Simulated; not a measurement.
# Quasiparticle gap of InAs (F-43m)

How far does one-shot GW move the r2SCAN gap of InAs (F-43m)?

Method: r2SCAN, then G0W0 on it, plane waves, PAW.

Most raw output is cut from this account.

The database entry behind the starting cell differs from later determinations by our own check (about 0.4 % short), so it need not match the best structure at ambient conditions.

## 1. The structure

It takes space group F-43m (No. 216, cubic). Conventional cell: a = 6.036 Å, b = 6.036 Å, c = 6.036 Å, α = 90.00°, β = 90.00°, γ = 90.00°. In has 4 As at 2.61 Å nearest. Nearest to As lie 4 In at 2.61 Å. Farther neighbours are not listed.

The cell and positions come from the Crystallography Open Database and are kept as given unless a step says otherwise.

## 2. Bands along the symmetry lines

Levels along a band path, at the cheap level, show where the edges lie and whether the meshes to come will hold them.

This step: DFT, r2SCAN, plane waves, PAW; PAW set soft_1.

input.yaml

```yaml
crystal:
  lattice:
    - [0.0, 3.018, 3.018]
    - [3.018, 0.0, 3.018]
    - [3.018, 3.018, 0.0]
  atoms:
    - { symbol: In, position: [0.0, 0.0, 0.0] }
    - { symbol: As, position: [0.25, 0.25, 0.25] }
kpoints:
  mp_grid: { grid: [6, 6, 6] }
  band_path:
    path:
      - [[0.0, 0.0, 0.0], [-0.5, -0.5, 0.0], [-0.375, -0.375, 0.25]]
      - [[-0.375, 0.0, 0.375], [0.0, 0.0, 0.0], [0.0, 0.0, 0.5], [-0.5, -0.25, 0.25], [-0.5, -0.5, 0.0]]
    npoints: 10
hamiltonian:
  xc: r2scan
  pseudopotentials: { kind: paw, paw: { folder: soft_1 } }
scf:
  occupations: { method: fermi_dirac, width: 0.02 }
  n_extra_bands: 4
output:
  eigenvalues: true
  write_density: true
  write_potential: true
  elf: true
  volumetric_format: npy
```

The run is started by

```sh
$ dft run input.yaml --threads 3 --pin off --max-ram 92160MiB --backend cuda --events-out ev --progress --plain --runs-dir out --devices 1 --max-vram 13GiB
```

It took 7.8 s on 1 × NVIDIA H100 80GB HBM3 (shared by 6 runs) with 3 threads of AMD EPYC 7R13 (Zen 3), shared host; peak memory 0.99 GiB; 4.9 s of CPU time.

This step gave:

```yaml
filled_bands: 14
gap: 0.2759 eV
valence_top_at: Γ
conduction_bottom_at: Γ
least_direct_gap: 0.2759 eV
```

The gap is direct, at Γ.

Electronic bands along the path, in eV, zero at the top of the highest nominally filled band:

```csv
point,band 11,band 12,band 13,band 14,band 15,band 16,band 17,band 18
Γ,-12.33,0.00,0.00,0.00,0.28,4.28,4.28,4.28
halfway,-11.48,-3.68,-1.47,-1.47,2.58,3.15,6.75,6.75
X,-10.20,-5.96,-2.41,-2.41,1.82,2.36,9.87,9.99
halfway,-10.19,-5.92,-2.83,-2.31,2.10,3.00,8.89,9.20
U,-10.22,-5.81,-3.38,-2.02,2.42,4.65,7.89,7.95
jump to K,-10.22,-5.81,-3.38,-2.02,2.42,4.65,7.89,7.95
halfway,-11.40,-4.10,-2.08,-0.60,2.75,4.90,5.20,5.53
Γ,-12.33,0.00,0.00,0.00,0.28,4.28,4.28,4.28
halfway,-11.69,-3.71,-0.59,-0.59,1.63,5.02,5.02,5.61
L,-10.77,-5.90,-1.02,-1.02,1.34,5.05,5.05,7.30
halfway,-10.49,-5.74,-2.80,-1.70,3.19,4.40,6.25,7.60
W,-10.14,-5.80,-3.06,-2.96,4.59,4.63,5.52,6.52
halfway,-10.17,-5.88,-2.75,-2.71,2.77,3.24,7.91,8.24
X,-10.20,-5.96,-2.41,-2.41,1.82,2.36,9.87,9.99
```

Valence density in the ac plane of a cell with a along [110], b along [-110] and c along [001] of the cube at fractional y = 0.000, with atoms of In and As within 0.2 Å of it. It is the smooth field of the valence electrons, not physical close to the nuclei.

Ten steps, logarithmic in the rise over the least value, from '_' (0 e/Å³) to '@' (33 e/Å³), each cell a mean:
```
**++--............::==****++--............::==**
==--::..::::::::....::====--::..::::::::....::==
......::--****==::............::--****==::......
____..::==@@@@##::..________..::==@@@@##::..____
______..==%%@@**::..__________..==%%@@**::..____
______..::--==::..____________..::--==::..______
________........________________........________
________________________________________________
________________________________________________
________________________________________________
________________________________________________
________________________________________________
..______________________..______________________
--::..______________..::--::..______________..::
**==::____________..--++**==::____________..--++
##**--..__________::++**##**--..__________::++**
```
Columns run along a (8.5 Å), rows up along c (6.0 Å), edges of the conventional cell, whose origin can differ from the input's. Atoms in or near the plane, at fractional coordinates: In at (0.50, 0.00), In at (0.00, 0.00), As at (0.75, 0.75), As at (0.25, 0.75).

ELF in the ac plane of a cell with a along [110], b along [-110] and c along [001] of the cube at fractional y = 0.000, with atoms of In and As within 0.2 Å of it. It is the smooth field of the valence electrons, not physical close to the nuclei.

Values, 9 rows by 16 columns, each cell a mean:
```
0.09 0.21 0.49 0.67 0.66 0.60 0.26 0.11 0.09 0.21 0.49 0.67 0.66 0.60 0.26 0.11
0.22 0.44 0.71 0.42 0.32 0.66 0.56 0.25 0.22 0.44 0.71 0.42 0.32 0.66 0.56 0.25
0.17 0.50 0.62 0.29 0.21 0.56 0.59 0.24 0.17 0.50 0.62 0.29 0.21 0.56 0.59 0.24
0.04 0.25 0.54 0.63 0.63 0.59 0.35 0.07 0.04 0.25 0.54 0.63 0.63 0.59 0.35 0.07
0.01 0.04 0.19 0.38 0.41 0.26 0.08 0.02 0.01 0.04 0.19 0.38 0.41 0.26 0.08 0.02
0.04 0.03 0.03 0.05 0.06 0.03 0.02 0.03 0.04 0.03 0.03 0.05 0.06 0.03 0.02 0.03
0.16 0.12 0.05 0.02 0.01 0.04 0.10 0.15 0.16 0.12 0.05 0.02 0.01 0.04 0.10 0.15
0.21 0.22 0.15 0.05 0.04 0.12 0.21 0.22 0.21 0.22 0.15 0.05 0.04 0.12 0.21 0.22
0.04 0.20 0.24 0.30 0.30 0.26 0.23 0.08 0.04 0.20 0.24 0.30 0.30 0.26 0.23 0.08
```
Columns run along a (8.5 Å), rows up along c (6.0 Å), edges of the conventional cell, whose origin can differ from the input's. Atoms in or near the plane, at fractional coordinates: In at (0.50, 0.00), In at (0.00, 0.00), As at (0.75, 0.75), As at (0.25, 0.75).

## 3. One-shot GW

G0W0 replaces the xc potential by the self-energy, built once from these orbitals. Only a window of levels is corrected, while the sums run over the empty bands that the input names. This step takes hard PAW files.

This step: G0W0 on r2SCAN, plane waves, PAW.

input.yaml

```yaml
crystal:
  lattice:
    - [0.0, 3.018, 3.018]
    - [3.018, 0.0, 3.018]
    - [3.018, 3.018, 0.0]
  atoms:
    - { symbol: In, position: [0.0, 0.0, 0.0] }
    - { symbol: As, position: [0.25, 0.25, 0.25] }
kpoints:
  mp_grid: { grid: [8, 8, 8] }
hamiltonian:
  xc: r2scan
  pseudopotentials: { kind: paw, source: dft }
scf:
  occupations: { method: fixed }
gw:
  n_empty_bands: 493
  ecut_chi: 250
  qp_bands: [v2, c2]
  qp_kpoints: band_edges
  screening: { model: contour_deformation }
```

Elapsed: 5.9 min, on 1 × NVIDIA H100 80GB HBM3 (shared by 6 runs) with 3 threads; peak memory 4 GiB; 11 min of CPU time.

Numbers from this step:

```
bands summed                                 : 511
RPA ε∞ on this mesh (eigenvalues)            : 77.06, 77.06, 77.06
plane waves in the screening matrix          : 531
q-points in the mesh                         : 512
G0W0 gap on the mesh                         : 0.4777 eV
k of the valence top                         : 0, 0, 0
k of the conduction bottom                   : 0, 0, 0
starting gap on the mesh                     : 0.2817 eV
Z at the valence top                         : 0.7356
Z at the conduction bottom                   : 0.7552
least direct G0W0 gap on the computed points : 0.4777 eV
```

The gap on the mesh goes from 0.28 eV to 0.48 eV, a correction of +0.20 eV. Between the two edge states, bare exchange in place of the xc potential would open the gap by 4.42 eV, and correlation takes back 4.23 eV.

Limits: finite bands, cutoff and mesh; mesh may overstate the screening; no spin-orbit coupling. v1 is the top filled band, c1 the lowest empty one. The levels before and after the correction (eV, zero at the valence-band top of each column):

```
           conduction bottom  valence top
Kohn-Sham               0.28         0.00
     G0W0               0.48         0.00
```

```
             level  occupation  energy (eV)
Kohn-Sham  Γ v2-v1           2        0.000
Kohn-Sham     Γ c1           0        0.282
Kohn-Sham     Γ c2           0        4.285
     G0W0  Γ v2-v1           2        0.000
     G0W0     Γ c1           0        0.478
     G0W0     Γ c2           0        4.576
```

The parts of the quasiparticle energy at the two band edges (eV; QP = start + Σx + Σc − Vxc):

```csv
run,edge,start,Σx,Σc,Vxc,Z,QP
G0W0,valence top,8.59,-16.51,0.78,-15.36,0.74,8.21
G0W0,conduction bottom,8.87,-11.26,-3.45,-14.53,0.76,8.69
```

## 4. Spin-orbit coupling

The many-body steps leave out spin-orbit coupling, so its effect is taken from a two-component run, with twice the bands.

This step: DFT, r2SCAN with spin-orbit coupling, plane waves, PAW; PAW set soft_1.

input.yaml

```yaml
crystal:
  lattice:
    - [0.0, 3.018, 3.018]
    - [3.018, 0.0, 3.018]
    - [3.018, 3.018, 0.0]
  atoms:
    - { symbol: In, position: [0.0, 0.0, 0.0] }
    - { symbol: As, position: [0.25, 0.25, 0.25] }
kpoints:
  mp_grid: { grid: [6, 6, 6] }
  band_path:
    path:
      - [0.0, 0.0, 0.0]
      - [-0.5, -0.5, 0.0]
      - [-0.375, -0.375, 0.25]
      - [-0.375, 0.0, 0.375]
      - [0.0, 0.0, 0.5]
      - [-0.5, -0.25, 0.25]
    npoints: 1
hamiltonian:
  xc: r2scan
  pseudopotentials: { kind: paw_fr, paw: { folder: soft_1 } }
scf:
  occupations: { method: fermi_dirac, width: 0.02 }
  n_extra_bands: 8
magnetization:
  noncollinear: true
  spin_orbit: true
output:
  eigenvalues: true
```

Elapsed: 7.5 s, on 1 × NVIDIA H100 80GB HBM3 (shared by 6 runs) with 3 threads; peak memory 1.1 GiB; 7.8 s of CPU time.

This step gave:

```
gap                  : 0.1702 eV
valence top at       : Γ
conduction bottom at : Γ
least direct gap     : 0.1702 eV
```

The gap stands −0.11 eV against r2SCAN.

With spin-orbit coupling the r2SCAN gap goes from 0.276 eV to 0.170 eV, a change of −0.106 eV, read at the same corners and edge points and on the mesh. Added to the G0W0 gap, 0.478 eV, it gives 0.372 eV.

## 5. What came out

```json
{
 "r2SCAN gap": "0.28 eV, direct",
 "G0W0 gap on the mesh": "0.48 eV, from k = Γ to k = Γ",
 "with the spin-orbit change": "0.37 eV",
 "GW settings": "8×8×8 mesh, 493 empty bands, screening to 250 eV, hard PAW files",
 "known limits": "not at the basis limit; mesh may overstate the screening"
}
```

What this shows: The correction moves the gap on the mesh from 0.28 eV to 0.48 eV (+0.20 eV): the valence edge shifts by −0.38 eV and the conduction edge by −0.18 eV on the run's own scale. Z is 0.74 and 0.76 at the edges, as usual for well-defined quasiparticles. The GW step took 5.9 min, about 45 times the 7.8 s of the r2SCAN step. The run is at finite bands, cutoff and mesh; with a second rung (247 bands and 150 eV gave 0.51 eV, 511 bands and 250 eV 0.48 eV), a line in one over the bands estimates the limit at 0.44 eV on this mesh. The RPA ε∞ on this mesh reaches over 25; with a narrow direct gap a coarse mesh can overstate it, and the correction is then too small.

[Paths, hosts, dates, memory and timing lines, banners, echoed tables and standing remarks are left out of the program output.]

[Logs are printed without paths, hosts, clocks, repeated set-up lines and the standing remarks that a program may print on its own settings, such as how far it seeks lower states.]

[Runs of the session that timed out or met a known fault of the program may be left out.]

[Cells called generated may have been cut or substituted from an entry of the Crystallography Open Database or the Materials Project.]

[Hosts, paths, dates, database ids (printed as entryN), source tags and the programs' standing remarks are cut or masked in the printed files.]
